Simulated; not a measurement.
**Bands by layer and vacuum level of the (211) face of bcc Ba (8-atom slab)**

How far below the vacuum do the levels of the (211) face of bcc Ba (8-atom slab) lie, and where along the normal do they sit? Spin–orbit coupling is left out of the bands unless a step names it.

Method: DFT, PBEsol, plane-wave PAW, default files, scalar-relativistic.

**1. The starting structure**

The cell holds 8 atoms: 8 Ba. Cell: a = 8.313 Å, b = 11.209 Å, c = 30.326 Å, α = 90.0°, β = 90.0°, γ = 160.7°. It derives from Ba. How the cell was made: stoichiometric; both faces alike. Regions: L1, 1 atom (1 Ba); L2, 1 atom (1 Ba); L3, 1 atom (1 Ba); mid, 2 atoms (2 Ba); rest, 3 atoms (3 Ba). Vacuum lies along c.

**2. Relaxing the atoms**

The cut or typed positions aren't at rest, and spectra shift with geometry, so the relaxation comes first. 2 atoms are held to stand for the bulk.

File input.yaml:

```yaml
crystal:
  lattice:
    - [8.313120037, 0.0, 0.0]
    - [-10.5803345926, 3.7023458657, 0.0]
    - [0.0, 0.0, 30.3258407607]
  atoms:
    - { symbol: Ba, position: [0.083333333, 0.083333333, 0.736198575] }
    - { symbol: Ba, position: [0.75, 0.25, 0.668713268] }
    - { symbol: Ba, position: [0.416666667, 0.416666667, 0.601227961] }
    - { symbol: Ba, position: [0.083333333, 0.583333333, 0.533742654] }
    - { symbol: Ba, position: [0.75, 0.75, 0.466257346] }
    - { symbol: Ba, position: [0.416666667, 0.916666667, 0.398772039] }
    - { symbol: Ba, position: [0.083333333, 0.083333333, 0.331286732] }
    - { symbol: Ba, position: [0.75, 0.25, 0.263801425] }
kpoints:
  mp_grid: { grid: [12, 12, 1] }
scf:
  occupations: { method: fermi_dirac, width: 0.05 }
  n_extra_bands: 8
hamiltonian:
  xc: pbesol
  pseudopotentials: { kind: paw }
output:
  forces: true
  write_potential: true
  volumetric_format: []
relax:
  f_tol: 0.03
  max_steps: 45
  constraints: [{ sites: [3, 4] }]
```

Started as:

```sh
$ dft run input.yaml --threads 4 --pin off --max-ram 10240MiB --backend cpu --events-out ev --progress --plain --runs-dir out
```

Numbers of over 12 decimals in the logs are rounded to 6 here.

The log of the run:

```text
basis.fft_grid_basis auto: the FFT boxes are laid along the combinations [[1, 1, 0], [-2, -1, 0], [0, 0, 1]] of the cell's own vectors, 4.341, 7.089 and 30.326 Å long. The dense box has 30×48×216 points. Along the cell's own vectors, as sized, it would have 60×75×216, 3.12 times as many. basis.fft_grid_basis: typed keeps the cell's own vectors: state it where this run's energies or levels are differenced outside the  [...]
scf.n_extra_bands = 8 over 40 filled bands (N_el = 80.0): the run solves 48 bands
Engine: dft, x86_64-unknown-linux-gnu
Pseudopotentials: kind: paw
Pseudopotential: Ba, paw, valence charge 10, recommended cutoff 420 eV (normal), Ba.paw
Functional definition: PBEsol
  exchange = pbesol_x
  correlation = pbesol_c
Crystal: 8 atoms, lattice volume = 933.370 Å³
Basis set: ecut = 420 eV, 18233 PW (Γ), FFT grids on a1+a2, −2a1−a2, a3, exchange–correlation on 60×96×432 points (8 copies of the dense FFT grid, shifted against one another)
Bands: 48, of which v1, the nominal top of the filled ones, is band 40 counted from 1 (39 counted from 0)
Symmetry: 4 space group operations
Space group: P21/m (ITA 11), of the structure as read, at distance tolerance 9.8e-5 Å
k-points: 49 of 144
Non-local potential: Ba, projectors of the file, l = 0: 3, l = 1: 2, l = 2: 2, l = 3: 2
PAW form: soft (Blöchl's): semilocal exchange-correlation on the pseudo side does not see the compensation charge
PAW frozen core: Ba, regenerated for the run's functional, and the local potential with it (the file was generated under x = pbe(κ = 0.804, μ = 0.219515), c = pbe(β = 0.066725))
PAW one-centre angular grid: Ba, 194 points (default); XC on 64 Gauss nodes
Initial density: superposition of atomic densities (neutral atoms: chi_scale 0, normalization atom), corrected by the library's trained network
Initial wavefunctions: pseudopotential atomic-orbital guess
Functional: x = pbesol(κ = 0.804, μ = 0.123457), c = pbesol(β = 0.046)
SCF iter   1: F=—  HF=-46899.154962 eV  |F-HF|=—  |Δ(HF+E_count)|=         —  Δρ=1.40e-3  dr2=1.03e-1  ethr=1.77e-3  ⟨swp⟩=19.3  Hψ=17971  notcnv=0
preconditioner: auto → LDOS  [metal: Δε(μ)=0.004 eV  Ē_g=1.229 eV  σ=0.050 eV  W_gap=0.02  n_scr=102 (ndim 8)  ℏωp=4.9 eV  f_vac=0.387  D(μ)=12.34/eV (n_scr^D=50)  β→1.0]
SCF iter   2: F=—  HF=-46899.157388 eV  |F-HF|=—  |Δ(HF+E_count)|=   2.43e-3  Δρ=3.97e-4  dr2=1.84e-2  ethr=1.28e-4  ⟨swp⟩=3.8  Hψ=3561  notcnv=0  defer=3
SCF iter   3: F=—  HF=-46899.158139 eV  |F-HF|=—  |Δ(HF+E_count)|=   7.51e-4  Δρ=1.53e-4  dr2=1.34e-3  ethr=2.30e-5  ⟨swp⟩=2.0  Hψ=2564  notcnv=0
SCF iter   4: F=—  HF=-46899.158364 eV  |F-HF|=—  |Δ(HF+E_count)|=   2.25e-4  Δρ=6.80e-5  dr2=8.59e-5  ethr=1.67e-6  ⟨swp⟩=3.7  Hψ=4532  notcnv=0
iter 5 did not close the SCF: its close was put off for the readings that it lacked (scf_convergence_deferred on its scf_iter line)
SCF iter   5: F=-46899.158380 eV  HF=-46899.158387 eV  |F-HF|=6.58e-6  |Δ(HF+E_count)|=   2.26e-5  Δρ=2.59e-5  dr2=1.92e-5  ethr=1.07e-7  ⟨swp⟩=2.3  Hψ=4144  notcnv=0
SCF iter   6: F=-46899.158387 eV  HF=-46899.158387 eV  |F-HF|=1.85e-7  |Δ(HF+E_count)|=   7.88e-7  Δρ=5.64e-6  dr2=1.33e-6  ethr=2.40e-8  ⟨swp⟩=15.3  Hψ=27934  notcnv=0
SCF 1 converged in 6 iterations: F = -46899.158387 eV  dr2 = 1.33e-6
  greatest PAW one-centre occupation: 0.960 electrons in one spin orbital (limit 2), on the Ba atom at site 7 (counted from 0), in its partial waves of l = 0
relax step   1: F+E_penalty+E_count = -46899.15838713 eV  Δ(F+E_penalty+E_count) = +0.000e0 eV  max|allowed force component| = 1.430e-1 eV/Å  Δτ_max = 0.0000 Å  (6 SCF iters, dr2 threshold 2.25e-5 eV, accepted)
Initial density: handed on by an earlier stage of this run
Initial wavefunctions: those handed on with the density
iter 1 solved again at ethr=3.37e-4 eV; its pass at ethr=3.10e-3 eV (dr2=2.70e-1 eV) is discarded
SCF iter   1: F=—  HF=-46899.216703 eV  |F-HF|=—  |Δ(HF+E_count)|=         —  Δρ=1.03e-3  dr2=2.66e-1  ethr=3.37e-4  ⟨swp⟩=1.2  Hψ=8718  notcnv=0
preconditioner: auto → LDOS  [metal: Δε(μ)=0.005 eV  Ē_g=1.241 eV  σ=0.050 eV  W_gap=0.02  n_scr=102 (ndim 8)  ℏωp=4.9 eV  f_vac=0.398  D(μ)=11.08/eV (n_scr^D=42)  β→1.0]
SCF iter   2: F=—  HF=-46899.207678 eV  |F-HF|=—  |Δ(HF+E_count)|=   9.03e-3  Δρ=3.12e-4  dr2=7.39e-3  ethr=3.33e-4  ⟨swp⟩=2.2  Hψ=2575  notcnv=0
SCF iter   3: F=—  HF=-46899.208351 eV  |F-HF|=—  |Δ(HF+E_count)|=   6.73e-4  Δρ=1.07e-4  dr2=3.86e-4  ethr=9.24e-6  ⟨swp⟩=2.9  Hψ=4070  notcnv=0
SCF iter   4: F=—  HF=-46899.208568 eV  |F-HF|=—  |Δ(HF+E_count)|=   2.17e-4  Δρ=4.83e-5  dr2=8.85e-5  ethr=4.82e-7  ⟨swp⟩=2.2  Hψ=4059  notcnv=0
SCF iter   5: F=—  HF=-46899.208568 eV  |F-HF|=—  |Δ(HF+E_count)|=   1.48e-7  Δρ=2.45e-5  dr2=1.25e-5  ethr=1.11e-7  ⟨swp⟩=2.2  Hψ=4048  notcnv=0
SCF iter   6: F=—  HF=-46899.208567 eV  |F-HF|=—  |Δ(HF+E_count)|=   8.26e-7  Δρ=6.33e-6  dr2=1.29e-6  ethr=1.56e-8  ⟨swp⟩=2.3  Hψ=4082  notcnv=0
SCF iter   7: F=-46899.208567 eV  HF=-46899.208567 eV  |F-HF|=2.46e-7  |Δ(HF+E_count)|=   1.61e-7  Δρ=2.04e-6  dr2=3.16e-7  ethr=1.60e-9  ⟨swp⟩=15.2  Hψ=22320  notcnv=0
SCF 2 converged in 7 iterations: F = -46899.208567 eV  dr2 = 3.16e-7
  Residual-converged pass: ⟨swp⟩=1.1  Hψ=2553  notcnv=0  max |occ|·‖R‖ = 7.1e-9 eV (tolerance 1.0e-8 eV)  dr2=3.16e-7  dr2_onsite=1.74e-9  max |Δocc| = 4.5e-9
relax step   2: F+E_penalty+E_count = -46899.20856699 eV  Δ(F+E_penalty+E_count) = -5.018e-2 eV  max|allowed force component| = 1.094e-1 eV/Å  Δτ_max = 0.1092 Å  (7 SCF iters, dr2 threshold 1.28e-6 eV, accepted)
iter 1 solved again at ethr=4.08e-4 eV; its pass at ethr=3.10e-3 eV (dr2=3.26e-1 eV) is discarded
SCF iter   1: F=—  HF=-46899.283482 eV  |F-HF|=—  |Δ(HF+E_count)|=         —  Δρ=1.64e-3  dr2=2.82e-1  ethr=4.08e-4  ⟨swp⟩=2.1  Hψ=9906  notcnv=0  defer=1
preconditioner: auto → LDOS  [metal: Δε(μ)=0.016 eV  Ē_g=1.246 eV  σ=0.050 eV  W_gap=0.08  n_scr=102 (ndim 8)  ℏωp=4.9 eV  f_vac=0.410  D(μ)=10.54/eV (n_scr^D=34)  β→1.0]
SCF iter   2: F=—  HF=-46899.269778 eV  |F-HF|=—  |Δ(HF+E_count)|=   1.37e-2  Δρ=5.00e-4  dr2=4.24e-3  ethr=3.52e-4  ⟨swp⟩=3.4  Hψ=3103  notcnv=0  defer=1
SCF iter   3: F=—  HF=-46899.271058 eV  |F-HF|=—  |Δ(HF+E_count)|=   1.28e-3  Δρ=2.27e-4  dr2=1.14e-3  ethr=5.30e-6  ⟨swp⟩=2.8  Hψ=4497  notcnv=0  defer=1
SCF iter   4: F=—  HF=-46899.271026 eV  |F-HF|=—  |Δ(HF+E_count)|=   3.25e-5  Δρ=7.17e-5  dr2=2.13e-4  ethr=1.42e-6  ⟨swp⟩=2.1  Hψ=4013  notcnv=0
SCF iter   5: F=—  HF=-46899.271053 eV  |F-HF|=—  |Δ(HF+E_count)|=   2.70e-5  Δρ=2.83e-5  dr2=2.62e-5  ethr=2.66e-7  ⟨swp⟩=2.4  Hψ=3831  notcnv=0
SCF iter   6: F=—  HF=-46899.271213 eV  |F-HF|=—  |Δ(HF+E_count)|=   1.61e-4  Δρ=8.88e-6  dr2=5.09e-6  ethr=3.27e-8  ⟨swp⟩=2.5  Hψ=4122  notcnv=0
SCF iter   7: F=—  HF=-46899.271214 eV  |F-HF|=—  |Δ(HF+E_count)|=   3.66e-7  Δρ=2.92e-6  dr2=1.89e-7  ethr=6.36e-9  ⟨swp⟩=3.0  Hψ=4095  notcnv=0
SCF iter   8: F=-46899.271214 eV  HF=-46899.271214 eV  |F-HF|=4.53e-9  |Δ(HF+E_count)|=   7.07e-8  Δρ=9.62e-7  dr2=2.58e-8  ethr=1.25e-10  ⟨swp⟩=13.8  Hψ=20177  notcnv=0
SCF 3 converged in 8 iterations: F = -46899.271214 eV  dr2 = 2.58e-8
relax step   3: F+E_penalty+E_count = -46899.27121388 eV  Δ(F+E_penalty+E_count) = -6.265e-2 eV  max|allowed force component| = 3.887e-2 eV/Å  Δτ_max = 0.1910 Å  (8 SCF iters, accepted)
[...]
relax step   4: F+E_penalty+E_count = -46899.28138144 eV  Δ(F+E_penalty+E_count) = -1.017e-2 eV  max|allowed force component| = 4.526e-2 eV/Å  Δτ_max = 0.1665 Å  (8 SCF iters, accepted)
[...]
relax step   5: F+E_penalty+E_count = -46899.27717667 eV  Δ(F+E_penalty+E_count) = +4.205e-3 eV  max|allowed force component| = 6.462e-2 eV/Å  Δτ_max = 0.1861 Å  (8 SCF iters, rejected (line search))
SCF iter   1: F=—  HF=-46899.287970 eV  |F-HF|=—  |Δ(HF+E_count)|=         —  Δρ=8.60e-4  dr2=7.11e-2  ethr=1.26e-3  ⟨swp⟩=5.2  Hψ=6094  notcnv=0
preconditioner: auto → LDOS  [metal: Δε(μ)=0.010 eV  Ē_g=1.230 eV  σ=0.050 eV  W_gap=0.05  n_scr=102 (ndim 8)  ℏωp=4.9 eV  f_vac=0.415  D(μ)=11.17/eV (n_scr^D=42)  β→1.0]
SCF iter   2: F=—  HF=-46899.285179 eV  |F-HF|=—  |Δ(HF+E_count)|=   2.79e-3  Δρ=3.52e-4  dr2=2.50e-2  ethr=8.88e-5  ⟨swp⟩=2.8  Hψ=3108  notcnv=0
SCF iter   3: F=—  HF=-46899.284807 eV  |F-HF|=—  |Δ(HF+E_count)|=   3.72e-4  Δρ=8.34e-5  dr2=1.72e-4  ethr=3.12e-5  ⟨swp⟩=1.4  Hψ=2381  notcnv=0
SCF iter   4: F=—  HF=-46899.285015 eV  |F-HF|=—  |Δ(HF+E_count)|=   2.08e-4  Δρ=3.90e-5  dr2=4.59e-5  ethr=2.15e-7  ⟨swp⟩=3.3  Hψ=4653  notcnv=0
SCF iter   5: F=—  HF=-46899.285184 eV  |F-HF|=—  |Δ(HF+E_count)|=   1.70e-4  Δρ=1.75e-5  dr2=7.47e-6  ethr=5.73e-8  ⟨swp⟩=2.0  Hψ=4014  notcnv=0
SCF iter   6: F=—  HF=-46899.285186 eV  |F-HF|=—  |Δ(HF+E_count)|=   1.05e-6  Δρ=6.59e-6  dr2=9.03e-7  ethr=9.34e-9  ⟨swp⟩=2.1  Hψ=4075  notcnv=0
SCF iter   7: F=—  HF=-46899.285186 eV  |F-HF|=—  |Δ(HF+E_count)|=   5.62e-7  Δρ=2.37e-6  dr2=2.42e-7  ethr=1.13e-9  ⟨swp⟩=2.8  Hψ=4222  notcnv=0
SCF iter   8: F=-46899.285186 eV  HF=-46899.285186 eV  |F-HF|=6.81e-9  |Δ(HF+E_count)|=   6.29e-9  Δρ=7.86e-7  dr2=1.59e-8  ethr=1.25e-10  ⟨swp⟩=13.8  Hψ=20576  notcnv=0
SCF 6 converged in 8 iterations: F = -46899.285186 eV  dr2 = 1.59e-8
relax step   6: F+E_penalty+E_count = -46899.28518610 eV  Δ(F+E_penalty+E_count) = -3.805e-3 eV  max|allowed force component| = 5.749e-3 eV/Å  Δτ_max = 0.0902 Å  (8 SCF iters, accepted)
NSCF: frozen V_eff on 49 k-points
the band table was solved once a step of the walk had ended and its energy, with any forces and stress, was formed, with the checks that follow a solve (13204 applications of the Hamiltonian). They found nothing against the state; the energy, forces and stress were not computed again (output.eigenvalues in the input reference)
WARN: The output density's exchange-correlation potential varies sharply where the density is thin. Do not read a vacuum level from v_tot or v_xc, or from such a field of the output density. On a cell that repeats whose density bears no net charge and no dipole along the vacuum's axis use v_es (v_loc + v_h of the components); under efield.dipole_correction with no amplitude use v_es + v_field, which holds any externa [...]
SCF converged after 8 iterations
Free energy (F): -46899.285186 eV
Harris-Foulkes:  -46899.285186 eV  (|F-HF|=6.81e-9)
Internal energy: -46899.190238 eV  (E = F + TS)
E sigma→0 (E₀):  -46899.237712 eV
Entropy (-TS):   -0.094948 eV (-11.868 meV/atom)
Fermi energy:    2.063720 eV
--- Per-component energies (eV) ---
  E_band       = -985.162815
  E_kinetic    = 1331.094131
  E_local      = -25756.441323  (includes V_loc(G=0)·N_el)
  E_nonlocal   = 467.934810
  E_hartree    = 12166.156848
  E_xc         = -1319.157638
  E_vxc        = -1064.227154  (∫ρ·V_xc dr)
  E_paw        = -41123.931667  (= ΣΔE_a)
  E_vpaw       = -295.837756  (= ΣTr[D̂ρ^β])
  E_aug_tail   = -0.000016  (compensation charges beyond the density's cutoff)
  E_ewald      = 7333.943150
  E_core_change = 1.211465  (= ΣΔE_core)
  E_smearing   = -0.094948  (= −TS)
  E_closure    = -0.000000  (closes the sum)
  Σ components = -46899.285186   (vs F -46899.285186, Δ=0.00e0)
--- Forces (eV/Å), atoms counted from 1 ---
  atom   1  Ba    -0.00124094     0.00202645    -0.00089407
  atom   2  Ba     0.00352023    -0.00574851     0.00104028
  atom   3  Ba    -0.00005046     0.00008240    -0.00055950
  atom   4  Ba     0.02395293    -0.03911496     0.02170534
  atom   5  Ba    -0.02395293     0.03911496    -0.02170534
  atom   6  Ba     0.00005046    -0.00008240     0.00055950
  atom   7  Ba    -0.00352023     0.00574851    -0.00104028
  atom   8  Ba     0.00124094    -0.00202645     0.00089407
  max |Σ_I F_I| component: 1.73e-18 eV/Å
--- Band table (eV; the first three rows and the last of 49) ---
  k-point 0: bands = [... 36 lower, 1.2923, 1.5484, 1.8063, 1.8895, 2.4350, 2.4350, 2.5465, 2.6457, ... 4 higher]
  k-point 1: bands = [... 36 lower, 1.3596, 1.6228, 1.8424, 1.9414, 2.3118, 2.4403, 2.5646, 2.6037, ... 4 higher]
  k-point 2: bands = [... 36 lower, 1.5281, 1.7889, 1.8804, 2.0164, 2.2870, 2.3335, 2.5200, 2.5597, ... 4 higher]
  k-point 48: bands = [... 36 lower, 1.0144, 1.0144, 1.1573, 1.1573, 2.2399, 2.2399, 2.7065, 2.7065, ... 4 higher]
--- Relaxed structure (6 steps of the walk, 5 accepted, 0 SCFs on fresh bases) ---
  F+E_penalty+E_count = -46899.28518610 eV   max|allowed force component| = 5.749e-3 eV/Å
  atoms:
    - { symbol: Ba, position: [0.085744, 0.085744, 0.721814] }
    - { symbol: Ba, position: [0.663822, 0.163822, 0.662475] }
    - { symbol: Ba, position: [0.425750, 0.425750, 0.595818] }
    - { symbol: Ba, position: [0.083333, 0.583333, 0.533742654] }
    - { symbol: Ba, position: [0.750000, 0.750000, 0.466257] }
    - { symbol: Ba, position: [0.407583, 0.907583, 0.404182] }
    - { symbol: Ba, position: [0.169511, 0.169511, 0.337525] }
    - { symbol: Ba, position: [0.747589, 0.247589, 0.278186] }
```

It took 2.2 min on 4 threads of Intel Xeon 6975P-C (Granite Rapids), shared host; peak memory 2.6 GiB.

Step by step:

```csv
step,energy less that of the first step (eV),largest force component (eV/Å)
1,0.0000,0.1430
2,-0.0502,0.1094
3,-0.1128,0.0389
4,-0.1230,0.0453
5,-0.1188,0.0646
6,-0.1268,0.0057
```

Relaxation step 5 was tried and not accepted.

Forces are held to the 4 operations that the run works with; a distortion that breaks them can't arise in this run.

The atoms that moved most (Å):

```
atom      dx      dy      dz  length
 Ba1  -0.005   0.009  -0.436   0.436
 Ba8   0.005  -0.009   0.436   0.436
 Ba7  -0.195   0.319   0.189   0.419
 Ba2   0.195  -0.319  -0.189   0.419
 Ba6   0.021  -0.034   0.164   0.169
 Ba3  -0.021   0.034  -0.164   0.169
```

This step gave:

```
free energy               : -46899.2852 eV
energy at zero smearing   : -46899.2377 eV
smearing term TS          : 0.09495 eV
Fermi energy              : 2.064 eV
symmetry operations       : 4
work function, upper face : 2.393 eV
work function, lower face : 2.393 eV
```

The relaxation ends 16 meV an atom lower, with a largest force component of 0.0057 eV/Å on the free atoms.

**3. Bands by layer**

This is the main run. States are solved along the surface zone's path and weighed by where they lie along the normal, since photoemission sees the top layers.

File input.yaml:

```yaml
crystal:
  lattice:
    - [8.313120037, 0.0, 0.0]
    - [-10.5803345926, 3.7023458657, 0.0]
    - [0.0, 0.0, 30.3258407607]
  atoms:
    - { symbol: Ba, position: [0.085743949, 0.085743949, 0.7218139325] }
    - { symbol: Ba, position: [0.6638222182, 0.1638222182, 0.6624748101] }
    - { symbol: Ba, position: [0.4257498814, 0.4257498814, 0.5958176778] }
    - { symbol: Ba, position: [0.0833333332, 0.5833333332, 0.533742654] }
    - { symbol: Ba, position: [0.7500000002, 0.7500000002, 0.466257346] }
    - { symbol: Ba, position: [0.4075834519, 0.9075834519, 0.4041823222] }
    - { symbol: Ba, position: [0.1695111151, 0.1695111151, 0.3375251899] }
    - { symbol: Ba, position: [0.7475893843, 0.2475893843, 0.2781860675] }
kpoints:
  mp_grid: { grid: [14, 14, 1] }
scf:
  occupations: { method: fermi_dirac, width: 0.05 }
  n_extra_bands: 27
hamiltonian:
  xc: pbesol
  pseudopotentials: { kind: paw }
output:
  forces: true
  write_potential: true
  volumetric_format: []
  efg: { contact_densities: true }
  dos:
    projected: true
    de: 0.05
    e_range: [-30, 12]
    method: { smearing: { sigma: 0.15, scheme: gaussian } }
  eigenstates:
    kpoints:
      - [0.5, 0.0, 0.0]
      - [0.45833333, 0.0, 0.0]
      - [0.41666667, 0.0, 0.0]
      - [0.375, 0.0, 0.0]
      - [0.33333333, 0.0, 0.0]
      - [0.29166667, 0.0, 0.0]
      # [... 40 more points ...]
      - [0.25, -0.25, 0.0]
      - [0.375, -0.375, 0.0]
    e_range: [-8.0, 4.0]
    unfold:
      supercell_matrix: [[1, 0, 0], [0, 1, 0], [0, 0, 1]]
      layers:
        axis: 3
        edges: [0.146286, 0.370853, 0.407332, 0.592668, 0.629146, 0.853714]
```

The log of the run:

```text
[...]
Ba: output.efg is read without spin–orbit coupling, which moves field gradients at and beside such atoms by some per cent and up to a factor of two; PAW files take it under magnetization.noncollinear and magnetization.spin_orbit
[...]
Crystal: 8 atoms, lattice volume = 933.370 Å³
Basis set: ecut = 420 eV, 18233 PW (Γ), FFT grids on a1+a2, −2a1−a2, a3, exchange–correlation on 60×96×432 points (8 copies of the dense FFT grid, shifted against one another)
Bands: 67, of which v1, the nominal top of the filled ones, is band 40 counted from 1 (39 counted from 0)
Symmetry: 4 space group operations
[...]
k-points: 64 of 196
[...]
SCF iter   1: F=—  HF=-46899.286262 eV  |F-HF|=—  |Δ(HF+E_count)|=         —  Δρ=1.41e-3  dr2=5.86e-2  ethr=1.77e-3  ⟨swp⟩=12.9  Hψ=32558  notcnv=0  defer=153
[...]
SCF iter   7: F=-46899.284562 eV  HF=-46899.284562 eV  |F-HF|=1.70e-8  |Δ(HF+E_count)|=   3.58e-7  Δρ=2.16e-6  dr2=9.94e-8  ethr=1.25e-10  ⟨swp⟩=23.1  Hψ=39643  notcnv=0
SCF 1 converged in 7 iterations: F = -46899.284562 eV  dr2 = 9.94e-8
[...]
NSCF: frozen V_eff on 48 k-points
[...]
SCF converged after 7 iterations
Free energy (F): -46899.284562 eV
[...]
Internal energy: -46899.188842 eV  (E = F + TS)
E sigma→0 (E₀):  -46899.236702 eV
Entropy (-TS):   -0.095720 eV (-11.965 meV/atom)
Fermi energy:    2.062819 eV
[...]
--- Forces (eV/Å), atoms counted from 1 ---
  atom   1  Ba    -0.00132231     0.00215932    -0.00065858
  atom   2  Ba     0.00365021    -0.00596078     0.00058840
  atom   3  Ba    -0.00009936     0.00016225    -0.00068512
  atom   4  Ba     0.02417216    -0.03947297     0.02260331
  atom   5  Ba    -0.02417216     0.03947297    -0.02260331
  atom   6  Ba     0.00009936    -0.00016225     0.00068512
  atom   7  Ba    -0.00365021     0.00596078    -0.00058840
  atom   8  Ba     0.00132231    -0.00215932     0.00065858
  max |Σ_I F_I| component: 6.07e-18 eV/Å
--- PAW observables at the nuclei: V_zz in 10²¹ V/m², potentials from the cell's mean, atoms counted from 1 ---
  atom   1  Ba V_zz =    +3.956713   η = 0.8385   by run symmetry: allowed
            electrostatic potential = -9613.620864 V   contact ρ = 2062696.573079 e/Å³
  atom   2  Ba V_zz =    +2.896591   η = 0.1226   by run symmetry: allowed
            electrostatic potential = -9614.141858 V   contact ρ = 2062689.593937 e/Å³
  atom   3  Ba V_zz =    -2.268503   η = 0.7646   by run symmetry: allowed
            electrostatic potential = -9614.322649 V   contact ρ = 2062690.422887 e/Å³
  atom   4  Ba V_zz =    -0.339914   η = 0.0977   by run symmetry: allowed
            electrostatic potential = -9614.264098 V   contact ρ = 2062690.095196 e/Å³
  atom   5  Ba V_zz =    -0.339914   η = 0.0977   by run symmetry: allowed
            electrostatic potential = -9614.264098 V   contact ρ = 2062690.095196 e/Å³
  atom   6  Ba V_zz =    -2.268503   η = 0.7646   by run symmetry: allowed
            electrostatic potential = -9614.322649 V   contact ρ = 2062690.422887 e/Å³
  atom   7  Ba V_zz =    +2.896591   η = 0.1226   by run symmetry: allowed
            electrostatic potential = -9614.141858 V   contact ρ = 2062689.593937 e/Å³
  atom   8  Ba V_zz =    +3.956713   η = 0.8385   by run symmetry: allowed
            electrostatic potential = -9613.620864 V   contact ρ = 2062696.573079 e/Å³
--- Band table (eV; the first three rows and the last of 64) ---
  k-point 0: bands = [... 36 lower, 1.2922, 1.5479, 1.8061, 1.8890, 2.4348, 2.4349, 2.5464, 2.6456, ... 23 higher]
  k-point 1: bands = [... 36 lower, 1.3421, 1.6035, 1.8334, 1.9293, 2.3251, 2.4592, 2.5543, 2.6109, ... 23 higher]
  k-point 2: bands = [... 36 lower, 1.4745, 1.7399, 1.8801, 1.9959, 2.2937, 2.3439, 2.5386, 2.5828, ... 23 higher]
  k-point 63: bands = [... 36 lower, 1.0141, 1.0141, 1.1573, 1.1573, 2.2397, 2.2397, 2.7063, 2.7063, ... 23 higher]
```

The job ended after 66 s (4 threads; peak memory 3.9 GiB; 4.3 min of CPU time).

This step gave:

```yaml
free_energy: -46899.2846 eV
energy_at_zero_smearing: -46899.2367 eV
smearing_term_ts: 0.09572 eV
fermi_energy: 2.063 eV
zero_of_energy: Fermi level
share_of_occupied_states_in_no_projected_shell: 0.0613 of the occupied states in the window
dos_at_the_fermi_level: 11.91 states/eV/cell
work_function_upper_face: 2.394 eV
work_function_lower_face: 2.394 eV
```

(Part 1 of 3 ends here.)

[Logs are printed without paths, hosts, clocks, repeated set-up lines and the standing remarks that a program may print on its own settings, such as how far it seeks lower states.]

[Hosts, paths, dates, database ids (printed as entryN), source tags and the programs' standing remarks are cut or masked in the printed files.]

[Maps of the electrostatic potential energy from the program leave out the sawtooth potential of an applied field or a dipole correction, so their vacuum need not be flat; work functions include it.]
